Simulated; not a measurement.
# Charge state 0 of V_Sr in SrAl2S4 (Cccm), part 2 of 2

Wanted: the geometry of V_Sr at charge 0 in SrAl2S4 (Cccm), and the states that it brings. We take a cell of 56 host atoms with 1 Sr taken out.

Plane-wave PAW DFT, PBEsol; relaxation and single points of a defect supercell.

So far: Set-up; Relaxing the atoms, PBEsol.

## Step 3: Single point

Level of this step: plane-wave PAW DFT, PBEsol; single point of a neutral defect supercell on the structure relaxed with PBEsol.

The relaxed structure is kept and the sampling changed to a 2×2×2 shifted mesh. This run also reports how far each state near the gap is spread, and the spin density at the nuclei.

The sampling is now a 2×2×2 shifted mesh.

q0_M2.point/input.yaml reads:

```yaml
crystal:
  checkpoint: "../q0_M2.relax.run"
  host: checkpoint
basis:
  ecutwfc: 420
  xc_grid: 2
hamiltonian:
  xc: pbesol
kpoints:
  mp_grid: { grid: [2, 2, 2], shift: [0.5, 0.5, 0.5] }
magnetization:
  spin_polarized: true
  initial_magnetization: 2
  spin_locking: { lock_magnetization: hard }
scf:
  occupations: { method: fermi_dirac, width: 0.01 }
  max_iter: 100
output:
  forces: true
  eigenvalues: true
  charged_corrections:
    epsilon: [5.15, 4.65, 4.64]
    static_epsilon: [9.32, 8.46, 7.92]
    defect_position: [0.875, 0.375, 0.125]
  eigenstates: { localisation: true }
  populations: true
  efg: {}
  band_densities: [{ bands: [v1, v1] }, { bands: [c1, c1] }]
  write_density: true
  write_potential: true
  volumetric_format: npy
  elf: true
checkpoint:
  read: "../q0_M2.relax.run"
  write: "../q0_M2.point.run"
  compress: false
  write_wavefunctions: false
  write_every: 100000
```

Run with:

```bash
> dft run input.yaml --threads 4 --pin off --max-ram 7536MiB --backend cpu --events-out ev --progress --plain --runs-dir out
```

Numbers of over 12 decimals in the logs are rounded to 6 here.

The log of the run:

```text
[...]
crystal.checkpoint: the structure is that of <dir>, a `relax` run, at its step 6: its result, under pbesol at a charge of 0 e; 55 atoms read, 0 with a starting moment; crystal.structure_sha256 for this input is
Sr: output.efg is read without spin–orbit coupling, which moves field gradients at and beside such atoms by some per cent and up to a factor of two; PAW files take it under magnetization.noncollinear and magnetization.spin_orbit
[...]
Crystal: 55 atoms, lattice volume = 1277.713 Å³
Basis set: ecut = 420 eV, 24919 PW (Γ), exchange–correlation on 200×162×160 points (8 copies of the dense FFT grid, shifted against one another)
Bands: 211, of which v1, the nominal top of the filled ones, is band 155 counted from 1 (154 counted from 0)
Symmetry: 1 space group operations
[...]
k-points: 4 of 8 (time reversal used)
[...]
Stability of the state it starts from, as read at its close in the collinear treatment: not read negative (Ritz values of 1 − χ₀K, real part plus size of imaginary part, from 1.0 to 1.2, by its mixing steps under no symmetry); [...]
Starting moments: Σ|m| = 2 μB on 55 of 55 sites; this step starts from the density that it was given
[...]
iter 1 solved again at ethr=4.54e-6 eV; its pass at ethr=3.10e-3 eV (dr2=1.41e-2 eV) is discarded
SCF iter   1: F=—  HF=-61229.468614 eV  |F-HF|=—  |Δ(HF+E_count)|=         —  Δρ=7.95e-4 (↑1.06e-4 ↓7.95e-4)  dr2=1.41e-2  dr2_m=1.92e-3  M=2.000 μB ∫|m|=2.097 μB  β_m=0.30  ethr=4.54e-6  ⟨swp⟩=10.2  Hψ=14487  notcnv=0  defer=2
[...]
spin=Collinear: Kerker preconditioning applied to the charge; magnetization (m = ρ↑ − ρ↓) channel mixes plain (no charge-response kernel on spin).
SCF iter   2: F=—  HF=-61229.468101 eV  |F-HF|=—  |Δ(HF+E_count)|=   5.13e-4  Δρ=5.47e-4 (↑8.74e-5 ↓5.47e-4)  dr2=6.67e-3  dr2_m=9.58e-4  M=2.000 μB ∫|m|=2.095 μB  β_m=0.61  ethr=4.54e-6  ⟨swp⟩=2.0  Hψ=1760  notcnv=0  defer=3
[...]
SCF iter  12: F=-61229.468507 eV  HF=-61229.468507 eV  |F-HF|=3.40e-9  |Δ(HF+E_count)|=   2.80e-9  Δρ=2.78e-7 (↑1.38e-7 ↓2.78e-7)  dr2=7.57e-9  dr2_m=1.59e-10  M=2.000 μB ∫|m|=2.093 μB  ethr=7.66e-12  ⟨swp⟩=7.8  Hψ=8980  notcnv=0
SCF 1 converged in 12 iterations: F = -61229.468507 eV  dr2 = 7.57e-9
[...]
SCF converged after 12 iterations
[...]
Magnetization: 2.0000 μB (156.0000 up, 154.0000 down)
Absolute magnetization: 2.0909 μB (∫|ρ↑−ρ↓|, with the PAW one-centre terms)
[...]
Per-site moments (μB) at R_I (Å): [(0.00324779, 1.264933), (0.000788532, 1.271240), (0.00314322, 1.266792), [... 52 left out ...]
Free energy (F): -61229.468507 eV
[...]
Internal energy: -61229.459851 eV  (E = F + TS)
E sigma→0 (E₀):  -61229.464179 eV
Entropy (-TS):   -0.008656 eV (-0.157 meV/atom)
Fermi energy:    4.004456 (↑ 6.047585, ↓ 3.999228) eV
[...]
--- Forces (eV/Å), atoms counted from 1 ---
  atom   1  Sr     0.00162426    -0.00016220    -0.03943324
  atom   2  Sr     0.00154237     0.00194170    -0.00248904
  [... 7 atoms left out ...]
  atom  10  Al     0.00389295     0.01512780    -0.02744397
  [... 3 atoms left out ...]
  atom  14  Al    -0.00825466     0.00713694     0.02160809
  [... 11 atoms left out ...]
  atom  26  S      0.00515705     0.00690024     0.02918741
  [... 3 atoms left out ...]
  atom  30  S     -0.02110286    -0.01133884    -0.00699033
  [... 3 atoms left out ...]
  atom  34  S     -0.00270198     0.00291462     0.00258625
  [... 2 atoms left out ...]
  atom  37  S      0.01080752     0.02331799     0.00477427
  [... 4 atoms left out ...]
  atom  42  S      0.01455228     0.01369842     0.03385258
  atom  43  S     -0.03500873    -0.01757630     0.00058357
  atom  44  S      0.00273582     0.00343768    -0.00243926
  [... 1 atom left out ...]
  atom  46  S      0.00493208     0.01734326     0.00284206
  [... 9 atoms left out ...]
  max |Σ_I F_I| component: 1.88e-5 eV/Å
--- PAW observables at the nuclei: V_zz in 10²¹ V/m², potentials from the cell's mean, atoms counted from 1 ---
  [... 18 lines on atoms farther from the defect left out ...]
  atom  10  Al V_zz =    -1.302301   η = 0.2619   by run symmetry: allowed
            electrostatic potential = -1226.128339 V   contact ρ = 10041.489235 e/Å³   contact ρ_s (e/Å³): all electrons -0.062720, valence -0.062440
  [... 6 lines on atoms farther from the defect left out ...]
  atom  14  Al V_zz =    -1.271918   η = 0.1931   by run symmetry: allowed
[...]
atom  26  S  V_zz =    -3.395721   η = 0.5445   by run symmetry: allowed
[...]
atom  30  S  V_zz =    -3.694411   η = 0.4441   by run symmetry: allowed
[...]
atom  34  S  V_zz =    -3.796144   η = 0.4158   by run symmetry: allowed
[...]
atom  37  S  V_zz =    -3.527725   η = 0.4605   by run symmetry: allowed
[...]
atom  42  S  V_zz =    -2.797370   η = 0.7879   by run symmetry: allowed
[...]
atom  43  S  V_zz =    -3.061752   η = 0.6044   by run symmetry: allowed
[...]
atom  44  S  V_zz =    -2.903621   η = 0.7157   by run symmetry: allowed
[...]
atom  46  S  V_zz =    -2.728754   η = 0.7015   by run symmetry: allowed
[...]
--- Band table (eV; the first three rows and the last of 8) ---
[...]
[... further k-points left out ...]
--- Löwdin populations: 55 sites ---
  site symbol       q [e]    m [muB]
     0     Sr      8.3266    -0.0002
     1     Sr      8.3186    -0.0003
  [... 7 atoms left out ...]
     9     Al      2.4195    -0.0071
  [... 3 atoms left out ...]
    13     Al      2.4201    -0.0070
  [... 11 atoms left out ...]
    25      S      6.4292     0.1463
  [... 3 atoms left out ...]
    29      S      6.4303     0.1405
  [... 3 atoms left out ...]
    33      S      6.4318     0.1395
  [... 2 atoms left out ...]
    36      S      6.4280     0.1469
  [... 4 atoms left out ...]
    41      S      6.4275     0.1450
    42      S      6.4274     0.1456
    43      S      6.4287     0.1424
  [... 1 atom left out ...]
    45      S      6.4251     0.1512
  [... 9 atoms left out ...]
  spilling = 0.012351 (of n_electrons = 310.000000)
--- Band densities, each state counted as filled ---
  window                                       electrons  max residual (eV)  cut levels
  bands: [v1, v1]                    1.000000 + 1.000000             4.8e-5           0
  bands: [c1, c1]                    1.000000 + 1.000000             1.1e-4           0
```

Elapsed: 3.8 min, on 4 threads of Arm Neoverse V1, shared host; peak memory 5.4 GiB; 15 min of CPU time.

Under PBEsol at a 2×2×2 shifted mesh the largest force component on this structure is 0.05 eV/Å.

From eigenstates.tsv, first k-point; energies on the run's zero. The participation number counts the atoms that a state is spread over, of 55; bands count from 0.

```csv
spin,band,energy (eV),occupation,participation,largest share on,share
down,147,3.649,1.00,31.5,S43,0.06
down,148,3.703,1.00,26.1,S42,0.09
down,149,3.755,1.00,18.6,S42,0.11
down,150,3.804,1.00,15.5,S30,0.14
down,151,3.925,1.00,31.2,S26,0.08
down,152,3.982,0.85,31.8,S42,0.06
down,153,4.012,0.22,33.6,S34,0.06
down,154,4.093,0.00,22.1,S37,0.10
down,155,4.124,0.00,22.7,S26,0.09
down,156,8.091,0.00,36.3,Sr5,0.07
down,157,8.174,0.00,34.4,Sr4,0.08
up,150,3.679,1.00,20.4,S30,0.11
up,151,3.857,1.00,34.7,S26,0.06
up,152,3.908,1.00,32.2,S44,0.06
up,153,3.927,1.00,35.2,S34,0.06
up,154,3.970,1.00,26.8,S37,0.09
up,155,3.997,1.00,27.1,S26,0.08
up,156,8.081,0.00,36.4,Sr5,0.07
up,157,8.162,0.00,34.7,Sr4,0.08
up,158,8.217,0.00,42.1,Al17,0.05
up,159,8.275,0.00,50.1,Sr6,0.04
up,160,8.317,0.00,49.4,Sr7,0.03
```

Löwdin populations of the atoms near the centre, and their excess over far atoms of the same element, which can also hold differences between inequivalent host sites (the log counts sites from 0):

```
atom  distance from the centre (Å)  electrons  excess
 S34                          3.10      6.432  -0.124
 S30                          3.10      6.430  -0.125
 S26                          3.10      6.429  -0.126
 S37                          3.10      6.428  -0.128
 S44                          3.14      6.429  -0.127
 S43                          3.14      6.427  -0.128
 S42                          3.14      6.428  -0.128
 S46                          3.15      6.425  -0.131
```

The largest moments in the atoms' spheres: S46 0.08, S37 0.08, S26 0.08, S43 0.08, S42 0.08, S44 0.08 μB.

Contact couplings A = (2/3) μ0 ge μB gN μN ρs / (2S h), for each element's most abundant magnetic isotope:

```
atom  isotope  distance from the centre (Å)  contact spin density (e/Å³)  A (MHz)
Al19     27Al                          3.66                      -0.0650     -5.6
Al20     27Al                          3.67                      -0.0646     -5.6
Al10     27Al                          3.65                      -0.0627     -5.4
Al14     27Al                          3.64                      -0.0602     -5.2
 S37      33S                          3.10                        0.163      4.1
 S34      33S                          3.10                        0.161      4.1
 S30      33S                          3.10                        0.155      4.0
 S26      33S                          3.10                        0.153      3.9
Al18     27Al                          4.64                      -0.0450     -3.9
Al21     27Al                          4.63                      -0.0448     -3.9
```

Spin density in the ac plane at fractional y = 0.375, through the centre, with atoms of Sr and Al and S within 0.45 Å of it.

Ten even steps from '0' (-0.001 e/Å³) to '9' (0.055 e/Å³), each cell a mean:
```
01364023100000000000000000000000000000000
00146226520000000000000011011000000133210
00012325741000001111000001211100000148952
10000112331000001111100000111100000014895
21000000011000001100100000000000000001123
00000000000000000000000000000000000001110
00000000000000000000000000000000000000011
00000000000000000000000000000000000000000
00000000000000000000000000000000000000000
00000000000000000000000000000000000000000
00000000000000000000000000000000000000000
00000000000000000000000100000000000000000
00011011000000000000000110000000000000000
00012101100000000000000012343100000012210
10001222100000011110000002699410000112553
31000011100000001111100000257520000132277
42000000000000000001110000012210000024214
11100000000000000000110000000000000002320
00000000000000000000000000000000000000010
00000000000000000000000000000000000000000
00000000000000000000000000000000000000000
00000000000000000000000000000000000000000
00000000000000000000000000000000000000000
01221000000000000000000000000000000000000
```
Columns run along a (14.7 Å), rows up along c (11.9 Å). Atoms in or near the plane, at fractional coordinates: Sr at (0.87, 0.63), Al at (0.63, 0.12), Al at (0.62, 0.62), Al at (0.12, 0.13), Al at (0.13, 0.63), S at (0.67, 0.41), S at (0.16, 0.43), S at (0.16, 0.92), S at (0.92, 0.34), S at (0.92, 0.83), S at (0.42, 0.33), S at (0.42, 0.83).

ELF in the ac plane at fractional y = 0.375, through the centre, with atoms of Sr and Al and S within 0.45 Å of it. It is the smooth field of the valence electrons, not physical close to the nuclei.

Values, 13 rows by 16 columns, each cell a mean:
```
0.39 0.82 0.63 0.58 0.09 0.44 0.70 0.32 0.33 0.84 0.77 0.59 0.09 0.46 0.68 0.26
0.27 0.58 0.79 0.82 0.29 0.54 0.86 0.80 0.29 0.53 0.83 0.83 0.27 0.58 0.87 0.78
0.72 0.18 0.39 0.67 0.41 0.22 0.77 0.70 0.68 0.14 0.38 0.66 0.26 0.23 0.77 0.69
0.84 0.39 0.12 0.08 0.09 0.03 0.31 0.70 0.84 0.35 0.10 0.06 0.29 0.61 0.39 0.69
0.35 0.16 0.10 0.18 0.03 0.00 0.01 0.11 0.38 0.13 0.13 0.17 0.26 0.66 0.58 0.24
0.34 0.67 0.36 0.18 0.07 0.01 0.01 0.05 0.38 0.59 0.23 0.20 0.08 0.44 0.73 0.51
0.45 0.82 0.78 0.41 0.05 0.18 0.34 0.10 0.51 0.84 0.83 0.36 0.06 0.21 0.33 0.20
0.23 0.77 0.62 0.74 0.16 0.53 0.86 0.64 0.23 0.78 0.73 0.71 0.14 0.61 0.86 0.60
0.53 0.24 0.72 0.84 0.37 0.38 0.82 0.72 0.52 0.27 0.78 0.85 0.35 0.42 0.82 0.71
0.83 0.33 0.10 0.28 0.23 0.08 0.62 0.79 0.81 0.28 0.12 0.35 0.27 0.08 0.62 0.81
0.64 0.24 0.14 0.09 0.02 0.01 0.09 0.40 0.69 0.33 0.14 0.09 0.02 0.00 0.07 0.35
0.25 0.32 0.09 0.20 0.05 0.01 0.00 0.03 0.20 0.26 0.07 0.20 0.05 0.00 0.00 0.03
0.57 0.84 0.69 0.23 0.05 0.05 0.08 0.04 0.47 0.80 0.65 0.23 0.07 0.05 0.05 0.05
```
Columns run along a (14.7 Å), rows up along c (11.9 Å). Atoms in or near the plane, at fractional coordinates: Sr at (0.87, 0.63), Al at (0.63, 0.12), Al at (0.62, 0.62), Al at (0.12, 0.13), Al at (0.13, 0.63), S at (0.67, 0.41), S at (0.16, 0.43), S at (0.16, 0.92), S at (0.92, 0.34), S at (0.92, 0.83), S at (0.42, 0.33), S at (0.42, 0.83).

ELF of down spins in the ac plane at fractional y = 0.375, through the centre, with atoms of Sr and Al and S within 0.45 Å of it. It is the smooth field of the valence electrons, not physical close to the nuclei.

Ten even steps from '0' (0.00) to '9' (0.91), each cell a mean:
```
26998788731002466530037999998520013565310
02799547862014799985104898778841026899852
31269988985114899999621389989973127999997
74115899997312699778862026999995114998689
97410257887410379867885200368874101599668
99741001234310037899997410002221111148989
99952110000000002578999731100001588632578
67720012100000000124678510121001698886224
13310001210000000000123200023210387238720
13454100221000000000023420002210038746961
15789852111000000000246898411211002689972
16999997410000011000257899984210000124541
15998688741001466530047998998510014553100
02799547873003789985115898678741026999852
41269988986103799999621489989973026999997
74114899997301699878862137999985114898678
87410146887410379866886201468886201599768
99741001233210037898998520012344200158999
99852110000000002578999741100000000013678
67620012100000000124678620121000000000124
12310002210000000000123200012210000000000
13453000221000000000012431001220000000000
36789852111000000000135788521121000000001
47899997410000111000157899985210000110000
```
Columns run along a (14.7 Å), rows up along c (11.9 Å). Atoms in or near the plane, at fractional coordinates: Sr at (0.87, 0.63), Al at (0.63, 0.12), Al at (0.62, 0.62), Al at (0.12, 0.13), Al at (0.13, 0.63), S at (0.67, 0.41), S at (0.16, 0.43), S at (0.16, 0.92), S at (0.92, 0.34), S at (0.92, 0.83), S at (0.42, 0.33), S at (0.42, 0.83).

From the caveats of place-levels on the PBEsol run of this state at a 2×2×2 shifted mesh, each cut to its opening words:

- charge 0 (2 μB): its displacements don't fall off away from the defect: farther atoms stand 0.011 Å off the host's places
- charge 0 (2 μB): its moments are held at its close (magnetization.spin_locking), by a field of 0.005 eV a Bohr magneton, and its energy and levels are of the state that this [...]

## Step 4: Results

```
charge                                                                 : 0
total moment                                                           : 2.00 μB, locked in the input
energy gained in the first finished relaxation of this state as set up : 0.64 eV, from the randomly displaced start
largest displacement from the ideal sites                              : 0.12 Å
atoms nearest to the centre                                            : S 3.10, S 3.10, S 3.10, S 3.10, S 3.14, S 3.14, S 3.14, S 3.15 Å
states at the filling edge                                             : filled in part
largest moment in an atom's sphere                                     : 0.08 μB on S46; 7 others come within a tenth of that
```

What this shows: At charge 0 the cell relaxes by 0.64 eV from its start (a figure that depends in part on that start) in its first finished relaxation; after the last one (PBEsol) atoms stand up to 0.12 Å from the ideal sites. place-levels (PBEsol) holds charge 0 at 0 μB (lowest) and 2 μB (0.02 eV over the lowest), and puts (+1/0) at 0.00 eV (with band filling) and (0/−1) at 0.20 eV above the valence top, with a gap of 3.80 eV. The energy fell by 0.640 eV from the randomly displaced start; against the sites as typed, Al14 ends farthest off, by 0.12 Å, once the mean shift is taken out. Under PBEsol at a 2×2×2 shifted mesh, some levels at the filling edge are filled in part, under a smearing of 0.01 eV. Under PBEsol the spin or a carrier reads as spread out; as far as it is, those hyperfine couplings shrink as the cell grows and aren't those of a centre alone. Keep in mind: PBEsol makes the gap too small and tends to spread out bound carriers.

[Logs are printed without paths, hosts, clocks, repeated set-up lines and the standing remarks that a program may print on its own settings, such as how far it seeks lower states.]

[Hosts, paths, dates, database ids (printed as entryN), source tags and the programs' standing remarks are cut or masked in the printed files.]

[A defect's name tells the site on which it was built; relaxed atoms can leave that site.]

[For some hosts the program warned that the k-mesh of the response run may be too coarse for force constants and the static dielectric constant; such warnings are not shown here.]
